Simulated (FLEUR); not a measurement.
# Fixed-spin-moment curve of CrCuO2 with FLEUR, part 3 of 3

Aim: the energy of CrCuO2 as a function of its total spin moment.

FLEUR MaX-R8.1; LDA (VWN); all-electron FLAPW, Dirac cores, scalar-relativistic bands. The settings are cheaper than careful work needs.

So far. Step 6 (Moment fixed at 2.1 μB): Its energy lies +444.5 meV a cell from the free run's.

## (7) A faulty input

A slip in the input shows what the program catches and what it lets pass.

inp.xml reads:

```
<?xml version="1.0" encoding="UTF-8" standalone="no"?>
<fleurInput fleurInputVersion="0.39">
   <comment>
      CrCuO2
   </comment>
   <calculationSetup>
      <cutoffs Kmax="4.4" Gmax="13.2" GmaxXC="13.2" numbands="0"/>
      <scfLoop itmax="75" minDistance="0.00002" maxIterBroyd="25" imix="Anderson" alpha="0.05" precondParam="0.0" spinf="2.0" sdNocoIR="T"/>
      <coreElectrons ctail="T" frcor="F" kcrel="0" coretail_lmax="0"/>
      <xcFunctional name="vwn" relativisticCorrections="F"/>
      <magnetism jspins="2"/>
      <soc l_soc="F" theta="0.0" phi="0.0" spav="F"/>
      <expertModes spex="0" secvar="F"/>
      <geometryOptimization l_f="F" forcealpha="1.0" forcemix="BFGS" epsdisp="0.00001" epsforce="0.00001"/>
      <ldaU l_linMix="F" mixParam="0.05" spinf="1.0"/>
   </calculationSetup>
   <cell>
      <bzIntegration valenceElectrons="37.0" mode="hist" fermiSmearingEnergy="0.00073499">
         <kPointListSelection listName="default-1"/>
         <xi:include xmlns:xi="http://www.w3.org/2001/XInclude" href="kpts.xml"> </xi:include>
      </bzIntegration>
      <xi:include xmlns:xi="http://www.w3.org/2001/XInclude" href="sym.xml"> </xi:include>
      <bulkLattice scale="1.0">
         <bravaisMatrix>
            <row-1>    2.8094558294428196     1.6220400793972072    10.7714389102200006</row-1>
            <row-2>   -2.8094558294428196     1.6220400793972072    10.7714389102200006</row-2>
            <row-3>    0.0000000000000000    -3.2440801587944144    10.7714389102200006</row-3>
         </bravaisMatrix>
      </bulkLattice>
   </cell>
   <atomSpecies>
      <species name="Chromium (3.000" element="Cr" atomicNumber="24">
         <mtSphere radius="2.44" gridPoints="807" logIncrement="0.015"/>
         <atomicCutoffs lmax="10" lnonsphr="8"/>
         <electronConfig flipSpins="F">
            <coreConfig>(1s1/2) (2s1/2) (2p1/2) (2p3/2)</coreConfig>
            <valenceConfig>(3s1/2) (3p1/2) (3p3/2) (4s1/2) (3d3/2) (3d5/2)</valenceConfig>
            <stateOccupation state="(4s1/2)" spinUp="0.5" spinDown="0.5"/>
            <stateOccupation state="(3d3/2)" spinUp="1.0" spinDown="1.0"/>
            <stateOccupation state="(3d5/2)" spinUp="3.0" spinDown="0.0"/>
         </electronConfig>
         <energyParameters s="4" p="4" d="3" f="4"/>
         <lo type="SCLO" l="0" n="3" eDeriv="0"/>
         <lo type="SCLO" l="1" n="3" eDeriv="0"/>
      </species>
      <species name="Copper (Cu1.001" element="Cu" atomicNumber="29">
         <mtSphere radius="2.17" gridPoints="717" logIncrement="0.017"/>
         <atomicCutoffs lmax="8" lnonsphr="6"/>
         <electronConfig flipSpins="F">
            <coreConfig>(1s1/2) (2s1/2) (2p1/2) (2p3/2) (3s1/2) (3p1/2) (3p3/2)</coreConfig>
            <valenceConfig>(4s1/2) (3d3/2) (3d5/2)</valenceConfig>
            <stateOccupation state="(4s1/2)" spinUp="1.0" spinDown="0.0"/>
         </electronConfig>
         <energyParameters s="4" p="4" d="3" f="4"/>
      </species>
      <species name="Oxygen (O)" element="O" atomicNumber="8">
         <mtSphere radius="1.23" gridPoints="407" logIncrement="0.026"/>
         <atomicCutoffs lmax="6" lnonsphr="4"/>
         <electronConfig flipSpins="F">
            <coreConfig>(1s1/2)</coreConfig>
            <valenceConfig>(2s1/2) (2p1/2) (2p3/2)</valenceConfig>
            <stateOccupation state="(2p1/2)" spinUp="0.666667" spinDown="0.666667"/>
            <stateOccupation state="(2p3/2)" spinUp="1.333333" spinDown="1.333333"/>
         </electronConfig>
         <energyParameters s="2" p="2" d="3" f="4"/>
      </species>
   </atomSpecies>
   <atomGroups>
      <atomGroup species="Chromium (3.000">
         <relPos label="                   1">1.000/2.000 1.000/2.000 1.000/2.000</relPos>
         <force calculate="T" relaxXYZ="TTT"/>
      </atomGroup>
      <atomGroup species="Copper (Cu1.001">
         <relPos label="                   2">.0000000000 .0000000000 .0000000000</relPos>
         <force calculate="T" relaxXYZ="TTT"/>
      </atomGroup>
      <atomGroup species="Oxygen (O)">
         <relPos label="                   3">.1079200000 .1079200000 .1079200000</relPos>
         <relPos label="                   4">-.1079200000 -.1079200000 -.1079200000</relPos>
         <force calculate="T" relaxXYZ="TTT"/>
      </atomGroup>
   </atomGroups>
   <output dos="F" band="F" slice="F">
      <bandDOS minEnergy="-.5*Htr" maxEnergy="0.5*Htr" sigma="0.015" storeEVData="T"/>
      <plotting iplot="0" polar="F">
         <plot TwoD="T" vec1="  1.0  0.0  0.0" vec2="  0.0  1.0  0.0" vec3="  0.0  0.0  1.0" zero="  0.0  0.0  0.0" file="plot"/>
      </plotting>
      <moessbauerParams electricFieldGradient="F" isomerShift="F" coreHyperfine="F" valenceHyperfine="F"/>
   </output>
</fleurInput>
```

crystal.txt reads:

```
CrCuO2
&input film=F cartesian=F /
1.48670000000  0.85834664520  5.70000000000
-1.48670000000  0.85834664520  5.70000000000
0.00000000000  -1.71669329040  5.70000000000
1.8897261246
1.0 1.0 1.0

4
24 0.50000000000  0.50000000000  0.50000000000 : 3.000
29 0.00000000000  0.00000000000  0.00000000000 : 1.001
8 0.10792000000  0.10792000000  0.10792000000
8 0.89208000000  0.89208000000  0.89208000000

&kpt div1=1 div2=1 div3=1 gamma=T /
```

Started as:

```console
$ OMP_NUM_THREADS=1 inpgen -f crystal.txt > inpgen.log  # inp.xml is then edited as shown
$ OMP_NUM_THREADS=4 fleur_MPI > fleur.log
```

Output:

```text
[banner, memory and clock lines left out]
Welcome to FLEUR        (www.flapw.de)
      MaX-Release 8.1          (www.max-centre.eu)

 ========== k-point set info ==========
 Selected k-point list: default-1
 k-point list type: mesh
 1 x 1 x 1
 Number of k points: 1

 [... set-up left out ...]
 Iteration:     1   Distance:      53.61710696 me/bohr^3
 Iteration:     2   Distance:      42.51018558 me/bohr^3
 Iteration:     3   Distance:      20.19823401 me/bohr^3
 Iteration:     4   Distance:      17.18069376 me/bohr^3
 Iteration:     5   Distance:      10.65806333 me/bohr^3
 Iteration:     6   Distance:       7.31047406 me/bohr^3
 Iteration:     7   Distance:       5.84282613 me/bohr^3
 Iteration:     8   Distance:       2.35344408 me/bohr^3
 Iteration:     9   Distance:       1.06966975 me/bohr^3
 Iteration:    10   Distance:       1.33139548 me/bohr^3
 Iteration:    11   Distance:       0.35582562 me/bohr^3
 Iteration:    12   Distance:       0.25257944 me/bohr^3
 Iteration:    13   Distance:       0.20562194 me/bohr^3
 Iteration:    14   Distance:       0.05718175 me/bohr^3
 Iteration:    15   Distance:       0.02251456 me/bohr^3
 Iteration:    16   Distance:       0.00695823 me/bohr^3
 Iteration:    17   Distance:       0.00521864 me/bohr^3
 Iteration:    18   Distance:       0.00073920 me/bohr^3
 Iteration:    19   Distance:       0.00076131 me/bohr^3
 Iteration:    20   Distance:       0.00017713 me/bohr^3
 Iteration:    21   Distance:       0.00004872 me/bohr^3
 Iteration:    22   Distance:       0.00004530 me/bohr^3
 Iteration:    23   Distance:       0.00000694 me/bohr^3

 ********************************************************************
 Run finished successfully
 Stop message:
   all done
 ********************************************************************

--- out.xml (last complete iteration) ---
<iteration numberForCurrentRun="   23" overallNumber="   23">
         [... left out ...]
         <bandgap value="1.6639262254" units="eV"/>
         <sumValenceSingleParticleEnergies value="-10.2083917243" units="Htr"/>
         <FermiEnergy value="0.2594068300" units="Htr"/>
         [... left out ...]
         <magneticMomentsInMTSpheres units="muBohr">
            <globalMagMoment atomType="1" vec="0.00000   0.00000   2.84848"/>
            <globalMagMoment atomType="2" vec="0.00000   0.00000   0.09128"/>
            <globalMagMoment atomType="3" vec="0.00000   0.00000  -0.06693"/>
         </magneticMomentsInMTSpheres>
         [... left out ...]
         <totalEnergy value="    -2850.9889519786" units="Htr">
            <sumOfEigenvalues value="    -1629.8987503368">
               <coreElectrons value="-1619.6903586126"/>
               <valenceElectrons value="-10.2083917243"/>
            </sumOfEigenvalues>
         [... left out ...]
            <freeEnergy value="-2850.9889519786"/>
            <extrapolationTo0K value="-2850.9889519786"/>
         </totalEnergy>
         <densityConvergence units="me/bohr^3">
            <chargeDensity spin="1" distance="0.0000052130"/>
            <chargeDensity spin="2" distance="0.0000044603"/>
            <overallChargeDensity distance="0.0000067763"/>
            <spinDensity distance="0.0000069441"/>
         </densityConvergence>
      </iteration>
```

Elapsed: 36 s, on 1 MPI rank of Intel Xeon 6975P-C (Granite Rapids), shared host; peak memory 0.13 GiB.

Convergence was reached, yet the input spoils the result.

The fault in the input: one k-point for a small cell.

The two runs compared:

```
           quantity   this run  first run  difference
largest moment (μB)     2.8485     2.8276      0.0209
   free energy (eV)  -77579.36  -77579.65       0.284
```

A single point can't sample the zone of a small cell; the mesh must follow the cell's size.

## (8) E(M)

The other moments were run in the same way.

Energy over the lowest against total spin moment:

```
total spin moment (μB a cell)  energy over the lowest (meV a cell)
                         0.00                                 1043
                         0.70                                  874
                         1.40                                  742
                         2.10                                  445
                         2.80                                 89.3
                         3.00                                    0
                         3.50                                  575
                         4.20                                 1717
```

The moment, largest sphere moment by total spin moment:

```
total spin moment (μB a cell)  moment, largest sphere moment (μB)
                         0.00                                   0
                         0.70                               0.674
                         1.40                                1.40
                         2.10                                2.10
                         2.80                                2.67
                         3.00                                2.83
                         3.50                                2.94
                         4.20                                3.04
```

## (9) Results

```json
{
  "moment of the free run": "3 μB a cell",
  "moment of the lowest point": "3 μB a cell",
  "energy of the spinless run": "1043 meV a cell over the lowest"
}
```

The lowest point lies 1043 meV a cell under the spinless run, in free energy at a smearing of 0.02 eV. The point at zero is the spinless run. Opposed orders, which also have no total moment, were not run. The minimum lies at a whole number of μB, where the curve can have a kink, as in crystals whose spin channels fill whole shells.

[Logs and program files are shortened in this print: banners, set-up blocks, solver, clock and traceback lines can be left out without a mark of their own.]

[Logs are printed without paths, hosts, clocks, repeated set-up lines and the standing remarks that a program may print on its own settings, such as how far it seeks lower states.]

[Hosts, paths, dates, database ids (printed as entryN), source tags and the programs' standing remarks are cut or masked in the printed files.]

[Where a cell is said to come from a database of computed structures, the database is the Materials Project.]
